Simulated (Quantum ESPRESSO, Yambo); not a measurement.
# Excitons of CdS (Hawleyite) on ever denser meshes, part 2 of 3

How far does the k mesh set the exciton binding of CdS (Hawleyite)?

Quantum ESPRESSO 7.5 and Yambo 5.3.0; PBE and many-body steps on it, plane waves. Known limits of the many-body steps: not at the basis limit; no spin-orbit coupling in some runs; coarse k mesh; bindings not settled in the k mesh.

So far. Step 4 (Screening and self-energy, 4×4×4 mesh, 130 bands …): The gap on the mesh goes from 1.05 eV to 2.02 eV, a correction of +0.96 eV. Step 5 (Empty states on the mesh, 4×4×4 mesh, 50 bands): On this mesh the gap is 1.035 eV.

## 7. Excitons

Light makes an electron and a hole together. The Bethe-Salpeter equation adds their screened attraction and their exchange, in a window of bands around the gap.

This step: Bethe-Salpeter equation on PBE with a scissors shift with spin-orbit coupling, plane waves, norm-conserving pseudopotentials.

The input, bse3.in:

```
optics
bss
bse
em1s
dipoles
rim_cut
RandQpts= 1000000
RandGvec= 1 RL
Chimod= "HARTREE"
BSKmod= "SEX"
BSEmod= "resonant"
BSSmod= "d"
BSENGexx= 20 Ry
BSENGBlk= 4 Ry
% BSEQptR
 1 | 1 |
%
% BSEBands
 21 | 28 |
%
% BEnRange
 0 | 4 | eV
%
% BDmRange
 0.1 | 0.1 | eV
%
BEnSteps= 81
% BLongDir
 1 | 0 | 0 |
%
% BndsRnXs
 9 | 50 |
%
NGsBlkXs= 4 Ry
% LongDrXs
 1 | 1 | 1 |
%
% KfnQP_E
 0.965 | 1.0 | 1.0 |
%
WRbsWF
FFTGvecs= 42 Ry
```

Launch:

```sh
$ OMP_NUM_THREADS=2 mpirun -n 2 yambo -F bse3.in -J bse3 -C bse3 > bse3.log
```

The log of the run:

```text
 Yambo, version 5.3.0

 [02] CORE Variables Setup
 =========================

  [... cell, symmetries and grids as in the set-up ...]

  [02.05] Energies & Occupations
  ==============================

  [X] === General ===
  [X] Electronic Temperature                        :  0.000000  0.000000 [eV K]
  [X] Bosonic    Temperature                        :  0.000000  0.000000 [eV K]
  [X] Finite Temperature mode                       : no
  [X] El. density                                   :  0.50218E+24 [cm-3]
  [X] Fermi Level                                   :  6.415416 [eV]

  [X] === Gaps and Widths ===
  [X] Conduction Band Min                           :  1.035147 [eV]
  [X] Valence Band Max                              :  0.000000 [eV]
  [X] Filled Bands                                  :  26
  [X] Empty Bands                                   :   27   50
  [X] Direct Gap                                    :  1.035147 [eV]
  [X] Direct Gap localized at k                     :  1
  [X] Indirect Gap                                  :  1.035147 [eV]
  [X] Indirect Gap between kpts                     :  1  1
  [X] Last valence band width                       :  2.040645 [eV]
  [X] 1st conduction band width                     :  4.170659 [eV]

 [03] Transferred momenta grid and indexing
 ==========================================

 [BZ sampling] Q-grid is User defined and/or read from the database

 IBZ Q-points                                      :   8
 BZ  Q-points                                      :   64

 K/Q-points units:
 rlu = crystal or reduced units; cc = cartesian coordinates; iku = interal k-units

 Q [1]          [rlu]:  0.000000  0.000000  0.000000
 Q [2]          [rlu]: -0.68335E-17 -0.68335E-17  0.25000
 Q [3]          [rlu]:  0.13667E-16  0.13667E-16 -0.50000
 Q [4]          [rlu]: -0.27530E-17  0.25000      0.25000
 Q [5]          [rlu]: -0.34589E-16  0.25000      0.50000
 Q [6]          [rlu]:  0.13667E-16  0.25000     -0.25000
 Q [7]          [rlu]:  0.55061E-17 -0.50000     -0.50000
 Q [8]          [rlu]:  0.250000 -0.500000 -0.250000

  [03.01] X + BSE indexes
  =======================

   [03.01.01] Sigma indexes
   ========================

 [04] Coloumb potential Random Integration (RIM)
 ===============================================

  [04.01] RIM initialization
  ==========================

  * Diagonal components only detected *

  8 x (sBL volume)        :  0.088744 [a.u.]
  sBZ random points       :  1000000
  Points outside the sBZ  :   7968281
  RL volume               :  0.709954 [a.u.]
  Integrated volume       :  0.712780 [a.u.]

  [04.02] RIM integrals
  =====================

  Gamma point sphere radius             :  0.080909 [a.u.]
  Points outside the sphere             :   800476
  [Int_sBZ(q=0) 1/q^2]*(Vol_sBZ)^(-1/3) =:  7.776341
                                 should be <:  7.795600

  Summary of Coulomb integrals for non-metallic bands |Q|[au] RIM/Bare

  Q [1] 0.100000E-4 0.997530 * Q [2] 0.243346 1.070250
  Q [4] 0.280992 1.068537 * Q [6] 0.397382 1.029264
  Q [5] 0.465972 1.023645 * Q [3] 0.486692 1.020007
  Q [7] 0.561983 1.016961 * Q [8] 0.628317 1.014089

 [05] External/Internal QP corrections
 =====================================

 [QP_apply] Action to be applied: USER defined scissor

  [05.01]  QP corrections report
  ==============================

  [K+QP] === General ===
  [K+QP] Electronic Temperature                     :  0.000000  0.000000 [eV K]
  [K+QP] Bosonic    Temperature                     :  0.000000  0.000000 [eV K]
  [K+QP] Finite Temperature mode                    : no
  [K+QP] El. density                                :  0.50218E+24 [cm-3]
  [K+QP] Fermi Level                                :  0.000000 [eV]

  [K+QP] === Gaps and Widths ===
  [K+QP] Conduction Band Min                        :  2.000147 [eV]
  [K+QP] Valence Band Max                           :  0.000000 [eV]
  [K+QP] Filled Bands                               :  26
  [K+QP] Empty Bands                                :   27   50
  [K+QP] Direct Gap                                 :  2.000147 [eV]
  [K+QP] Direct Gap localized at k                  :  1
  [K+QP] Indirect Gap                               :  2.000147 [eV]
  [K+QP] Indirect Gap between kpts                  :  1  1
  [K+QP] Last valence band width                    :  2.040645 [eV]
  [K+QP] 1st conduction band width                  :  4.170659 [eV]

  [coarse-grid] Minimum Bare Gap        [ev]:  1.035147
  [coarse-grid] Minimum Gap Correction  [ev]:  0.965000

  Eqp @ K [1]
  -101.2329 -101.2329  -66.3441  -66.3441  -60.5268  -60.5268  -60.5268  -60.5268
  -12.13207 -12.13207  -7.85947  -7.85947  -7.85947  -7.85947  -7.35475  -7.35475
   -7.02624     -7.02624     -7.02624     -7.02624    -0.481212E-1 -0.481212E-1 -0.776094E-7 -0.673282E-7
  -0.396726E-7   0.00000      2.00015      2.00015      7.20135      7.20135      7.61187      7.61187
    7.61187   7.61187  12.16294  12.16294  12.26718  12.26718  12.26718  12.26718
   14.09195  14.09195  14.14624  14.14624  14.14624  14.14624  16.32245  16.32246
   23.04188  23.04193
  Eqp @ K [2]
[...]
19.20926  19.21120
  Eqp @ K [3]
[...]
21.50622  21.51232
  Eqp @ K [4]
[...]
18.27793  18.27796
  Eqp @ K [5]
[...]
19.47719  19.49976
  [... 2 further k-points ...]
  Eqp @ K [8]
[...]
-2.061649 -2.040645  6.170806  6.206369  6.368236  6.399415  7.974399  8.184998
    8.96713   9.01428  11.72692  11.75773  13.87517  13.89449  13.89474  13.97620
   14.04461  14.11848  16.55048  16.55065  18.21072  18.40938  19.90734  19.90833
   19.93720  19.95085

 [06] Dipoles
 ============

  [06.01] Setup: observables and procedures
  =========================================

  [WARNING] [x,Vnl] slows the Dipoles computation. To neglect it rename the ns.kb_pp file

  [WARNING] [r,Vnl^pseudo] included in position and velocity dipoles.

  [WARNING] In case H contains other non local terms, these are neglected

 [07] Static Dielectric Matrix
 =============================

 [WR./bse3//ndb.em1s]------------------------------------------------------------
  Brillouin Zone Q/K grids (IBZ/BZ)                :    8   64    8   64
  RL vectors                                       :  1687 [WF]
  Coulomb cutoff potential                         : none
  Electronic Temperature                           :  0.000000 [K]
  Bosonic    Temperature                           :  0.000000 [K]
  Static diel. fun.  energies                      : Perdew, Burke & Ernzerhof(X)+Perdew, Burke & Ernzerhof(C)
  wavefunctions                                    : Perdew, Burke & Ernzerhof(X)+Perdew, Burke & Ernzerhof(C)
  Global Gauge                                     : length
  X matrix size                                    :   65
  X band range                                     :    9   50
  X e/h energy range                               : -1.000000 -1.000000 [eV]
  X Time ordering                                  : T
  X Hxc Kernel                                     : HARTREE
  X Drude frequency                                :  0.000000  0.000000
  X poles                                          :  100.0000 [o/o]
  RL vectors in the sum                            :  1687
  [r,Vnl] included                                 : yes
  Field direction                                  :  0.577350E-5  0.577350E-5  0.577350E-5
  BZ energy Double Grid                            : no
  BZ energy DbGd points                            : 0
  BZ Q point size factor                           : -1.000000
  X Optical Averaged directions                    : none

 [08] Bethe Salpeter Equation driver
 ===================================

  [08.01] Bethe Salpeter Equation @q1
  ===================================

   [08.01.01] Transition pre-analysis @q1
   ======================================

   [08.01.02] Transition Groups build-up @q1
   =========================================

   [BSK] Transition groups (total):  16
   [BSK] Size (resonant):   768
   [BSK]         (total):   768
   [BSK] N. of matrices :  1

   [08.01.03] Loading Dipoles @q1
   ==============================

   [08.01.04] Independent Particles properties @q1
   ===============================================

   ==========================================================

   [BSE] Exchange components :   537
   [BSE] Correlation components :   65  283

    [08.01.05.01] Screened interaction header I/O
    =============================================

    [08.01.05.02] Main kernel loop
    ==============================

    [08.01.05.03] Wave-Function Phases
    ==================================

    [BSE] WF phases found       :  37.04427 [o/o]

   [08.01.06] BSE solver(s) @q1
   ============================

   [08.01.07] Diago Solver @q1
   ===========================

 [11] Game Over & Game summary
```

Numbers from this step:

```
transitions in the window                                      : 768
direct gap of the transition levels                            : 2.000 eV
lowest state                                                   : 1.763 eV
first strong exciton (over a fiftieth of the strongest listed) : 1.775 eV
binding of the lowest state below the direct gap               : 0.2376 eV
Coulomb term of one mesh cell                                  : 0.2493 eV
```

The binding is 0.95 times the screened Coulomb term of one mesh cell (0.25 eV), so it is not shown settled.

The lowest state lies at 1.763 eV, 0.238 eV under the direct gap.

Lines within 3 meV are set at the lowest of them, and the highest group, which the list may cut short, is left out. Exciton lines, with heights relative to the strongest:

| position (eV) | lines merged | strength, relative |
| --- | --- | --- |
| 1.762 | 5 | 0.2 |
| 1.775 | 3 | 85 |
| 1.811 | 1 | 0.0 |
| 1.821 | 3 | 100 |
| 3.598 | 5 | 0.0 |
| 3.615 | 3 | 10 |
| 3.629 | 1 | 0.0 |

Field along x; broadening 0.1 eV; transition window only. Limits: finite bands, cutoff and mesh; coarse k mesh; exciton not shown settled in the k mesh. The ε₂ by photon energy; read off at these points:

| photon energy (eV) | BSE | no electron-hole interaction |
| --- | --- | --- |
| 0.00 | 0.138 | 0.0973 |
| 0.10 | 0.152 | 0.106 |
| 0.20 | 0.168 | 0.116 |
| 0.30 | 0.188 | 0.127 |
| 0.45 | 0.227 | 0.149 |
| 0.55 | 0.259 | 0.166 |
| 0.65 | 0.301 | 0.188 |
| 0.75 | 0.354 | 0.214 |
| 0.85 | 0.423 | 0.248 |
| 0.95 | 0.518 | 0.290 |
| 1.10 | 0.739 | 0.380 |
| 1.20 | 0.981 | 0.468 |
| 1.30 | 1.37 | 0.594 |
| 1.40 | 2.08 | 0.783 |
| 1.50 | 3.50 | 1.09 |
| 1.60 | 6.98 | 1.62 |
| 1.75 | 26.7 | 3.62 |
| 1.80 | 32.1 | 5.16 |
| 1.85 | 26.8 | 7.80 |
| 1.95 | 10.8 | 20.0 |
| 2.05 | 4.86 | 24.2 |
| 2.15 | 2.72 | 10.3 |
| 2.25 | 1.77 | 4.48 |
| 2.40 | 1.13 | 1.91 |
| 2.50 | 0.930 | 1.29 |
| 2.60 | 0.818 | 0.959 |
| 2.70 | 0.768 | 0.768 |
| 2.80 | 0.768 | 0.655 |
| 2.90 | 0.818 | 0.593 |
| 3.05 | 1.02 | 0.565 |
| 3.15 | 1.29 | 0.584 |
| 3.25 | 1.80 | 0.637 |
| 3.35 | 2.81 | 0.735 |
| 3.45 | 5.20 | 0.904 |
| 3.55 | 12.1 | 1.20 |
| 3.65 | 27.0 | 1.76 |
| 3.70 | 25.8 | 2.24 |
| 3.80 | 11.1 | 4.15 |
| 3.90 | 5.09 | 9.74 |
| 4.00 | 3.05 | 20.0 |

## 8. Empty states on the mesh, 6×6×6 mesh, 50 bands

This step: Quantum ESPRESSO 7.5; DFT, PBE with spin-orbit coupling, plane waves, norm-conserving pseudopotentials.

The input, pw.in:

```
&control
  calculation = 'nscf'
  prefix = 'x'
  outdir = 'o'
  pseudo_dir = 'pseudo'
/
&system
  ibrav = 0
  nat = 2
  ntyp = 2
  ecutwfc = 94.0
  nbnd = 50
  force_symmorphic = .true.
  noncolin = .true.
  lspinorb = .true.
/
&electrons
  conv_thr = 1e-9
  electron_maxstep = 80
  diago_full_acc = .true.
  diago_thr_init = 5e-6
/
ATOMIC_SPECIES
  Cd 112.41 Cd.upf
  S 32.06 S.upf
CELL_PARAMETERS angstrom
  0.0000000000 2.9582000000 2.9582000000
  2.9582000000 0.0000000000 2.9582000000
  2.9582000000 2.9582000000 -0.0000000000
ATOMIC_POSITIONS crystal
  Cd 0.0000000000 0.0000000000 0.0000000000
  S 0.2500000000 0.2500000000 0.2500000000
K_POINTS automatic
  6 6 6 0 0 0
```

Launch:

```sh
$ OMP_NUM_THREADS=1 mpirun -n 4 pw.x -nk 4 -in pw.in > pw.out
```

The log of the run:

```text
[banner, memory and clock lines left out]
Program PWSCF v.7.5 starts

     Atomic positions and unit cell read from directory:
     o/x.save/

     Message from routine setup:
     using ibrav=0 with symmetry is DISCOURAGED, use correct ibrav instead

     G-vector sticks info

     bravais-lattice index     =            0
     lattice parameter (alat)  =       7.9057  a.u.
     unit-cell volume          =     349.3890 (a.u.)^3
     number of atoms/cell      =            2
     number of atomic types    =            2
     number of electrons       =        26.00
[...]
28.4923  28.4923

          k = 0.1179 0.1179-0.1179 (  5354 PWs)   bands (ev):

[...]
25.7378  25.7379

          k = 0.2357 0.2357-0.2357 (  5375 PWs)   bands (ev):

[...]
13.5515  13.5532  17.2864  17.2864  17.3329  17.3329  17.3478  17.3934
    21.6764  21.6764  22.8371  22.8371  22.9550  22.9634  23.3587  23.3587
    24.3308  24.3372

          k =-0.3536-0.3536 0.3536 (  5396 PWs)   bands (ev):

     [... further k-points ...]

     highest occupied, lowest unoccupied level (ev):     6.4154    7.4506

     XML data file, pseudopotentials, collected wavefunctions
```

Run time: 20 s. Hardware: 4 MPI ranks; peak memory 0.45 GiB; 79 s of CPU time.

Numbers from this step:

* gap: 1.035 eV
* k of the valence top: 0, 0, 0
* k of the conduction bottom: 0, 0, 0
* least direct gap: 1.035 eV
* k points computed: 16
* lowest point of the top converged band, above the valence top: 17.11 eV

On this mesh the gap is 1.035 eV.

## 9. Conversion and set-up

This step: Yambo 5.3.0; conversion and set-up on PBE with spin-orbit coupling, plane waves, norm-conserving pseudopotentials.

Launch:

```sh
$ (cd o/x.save; p2y > p2y.log; mv SAVE ../..); yambo > setup.log
```

The log of the run:

```text
 Yambo, version 5.3.0

 [02] CORE Variables Setup
 =========================

  [02.01] Unit cells
  ==================

  Cell kind             :  FCC
  Atoms in the cell     :  Cd  S
  number of Cd atoms    :  1
  number of S  atoms    :  1

  List of atomic masses
  Mass of Cd    :  112.4100
  Mass of S     :  32.06000

  List of atomic coordinates    : [cc]
  Cd1       :  0.000000  0.000000  0.000000  order 1
  S1       :  2.795094  2.795094  2.795094  order 2

  Alat factors          :  5.590188  5.590188  5.590188 [a.u.]
  Direct lattice volume :  349.3890 [a.u.]
[...]
Q [ 1]         [rlu]:  0.000000  0.000000  0.000000
 Q [ 2]         [rlu]:  0.21451E-17  0.21451E-17  0.16667
 Q [ 3]         [rlu]: -0.38976E-16 -0.11220E-16  0.33333
[...]
Q [ 8]         [rlu]:  0.13667E-16  0.16667     -0.33333
 Q [ 9]         [rlu]: -0.13474E-16  0.16667     -0.16667
 Q [10]         [rlu]:  0.21024E-16  0.33333      0.33333
     [... 4 further rows ...]
 Q [15]         [rlu]:  0.166667  0.333333 -0.333333
 Q [16]         [rlu]:  0.166667 -0.500000 -0.333333

  [03.01] X indexes
  =================

   [03.01.01] Sigma indexes
   ========================

 [06] Game Over & Game summary
```

## 10. k mesh (6×6×6)

This step: Bethe-Salpeter equation on PBE with a scissors shift with spin-orbit coupling, plane waves, norm-conserving pseudopotentials.

bse5.in, as its differences from bse3.in of step 7:

```diff
@@ -18,3 +18,3 @@
 % BSEBands
- 21 | 28 |
+ 23 | 28 |
 %
```

Launch:

```sh
$ OMP_NUM_THREADS=2 mpirun -n 2 yambo -F bse5.in -J bse5 -C bse5 > bse5.log
```

The log of the run:

```text
 Yambo, version 5.3.0

 [02] CORE Variables Setup
 =========================

  [... cell, symmetries and grids as in the set-up ...]

  [02.05] Energies & Occupations
  ==============================

  [X] === General ===
  [X] Electronic Temperature                        :  0.000000  0.000000 [eV K]
  [X] Bosonic    Temperature                        :  0.000000  0.000000 [eV K]
  [X] Finite Temperature mode                       : no
  [X] El. density                                   :  0.50218E+24 [cm-3]
  [X] Fermi Level                                   :  6.415416 [eV]

  [X] === Gaps and Widths ===
  [X] Conduction Band Min                           :  1.035147 [eV]
  [X] Valence Band Max                              :  0.000000 [eV]
  [X] Filled Bands                                  :  26
  [X] Empty Bands                                   :   27   50
  [X] Direct Gap                                    :  1.035147 [eV]
  [X] Direct Gap localized at k                     :  1
  [X] Indirect Gap                                  :  1.035147 [eV]
  [X] Indirect Gap between kpts                     :  1  1
  [X] Last valence band width                       :  1.966824 [eV]
  [X] 1st conduction band width                     :  3.705975 [eV]

 [03] Transferred momenta grid and indexing
 ==========================================

 [BZ sampling] Q-grid is User defined and/or read from the database

 IBZ Q-points                                      :  16
 BZ  Q-points                                      :  216

 K/Q-points units:
 rlu = crystal or reduced units; cc = cartesian coordinates; iku = interal k-units

 Q [ 1]         [rlu]:  0.000000  0.000000  0.000000
 Q [ 2]         [rlu]:  0.21451E-17  0.21451E-17  0.16667
[...]
Global Gauge                                     : length
  X matrix size                                    :   65
  X band range                                     :    9   50
  X e/h energy range                               : -1.000000 -1.000000 [eV]
  X Time ordering                                  : T
  X Hxc Kernel                                     : HARTREE
  X Drude frequency                                :  0.000000  0.000000
  X poles                                          :  100.0000 [o/o]
  RL vectors in the sum                            :  1687
  [r,Vnl] included                                 : yes
  Field direction                                  :  0.577350E-5  0.577350E-5  0.577350E-5
  BZ energy Double Grid                            : no
  BZ energy DbGd points                            : 0
  BZ Q point size factor                           : -1.000000
  X Optical Averaged directions                    : none

 [08] Bethe Salpeter Equation driver
 ===================================

  [08.01] Bethe Salpeter Equation @q1
  ===================================

   [08.01.01] Transition pre-analysis @q1
   ======================================

   [08.01.02] Transition Groups build-up @q1
   =========================================

   [BSK] Transition groups (total):   32
   [BSK] Size (resonant):  1728
   [BSK]         (total):  1728
   [BSK] N. of matrices :  1

   [08.01.03] Loading Dipoles @q1
   ==============================

   [08.01.04] Independent Particles properties @q1
   ===============================================

   ==========================================================

   [BSE] Exchange components :   537
   [BSE] Correlation components :   65  283

    [08.01.05.01] Screened interaction header I/O
    =============================================

    [08.01.05.02] Main kernel loop
    ==============================

    [08.01.05.03] Wave-Function Phases
    ==================================

    [BSE] WF phases found       :  55.68576 [o/o]

   [08.01.06] BSE solver(s) @q1
   ============================

   [08.01.07] Diago Solver @q1
   ===========================

 [11] Game Over & Game summary
```

This step gave:

```
transitions in the window                                      : 1728
direct gap of the transition levels                            : 2.000 eV
lowest state                                                   : 1.765 eV
first strong exciton (over a fiftieth of the strongest listed) : 1.770 eV
binding of the lowest state below the direct gap               : 0.2350 eV
Coulomb term of one mesh cell                                  : 0.2599 eV
```

The binding is 0.90 times the screened Coulomb term of one mesh cell (0.26 eV), so it is not shown settled.

The lowest state lies at 1.765 eV, 0.235 eV under the direct gap.

The window of bands is narrower than in the first exciton run, so this row is not like for like with it.

[end of part 2 of 3]

[Paths, hosts, dates, memory and timing lines, banners, echoed tables and standing remarks are left out of the program output.]

[Logs are printed without paths, hosts, clocks, repeated set-up lines and the standing remarks that a program may print on its own settings, such as how far it seeks lower states.]

[Runs of the session that timed out or met a known fault of the program may be left out.]

[Hosts, paths, dates, database ids (printed as entryN), source tags and the programs' standing remarks are cut or masked in the printed files.]
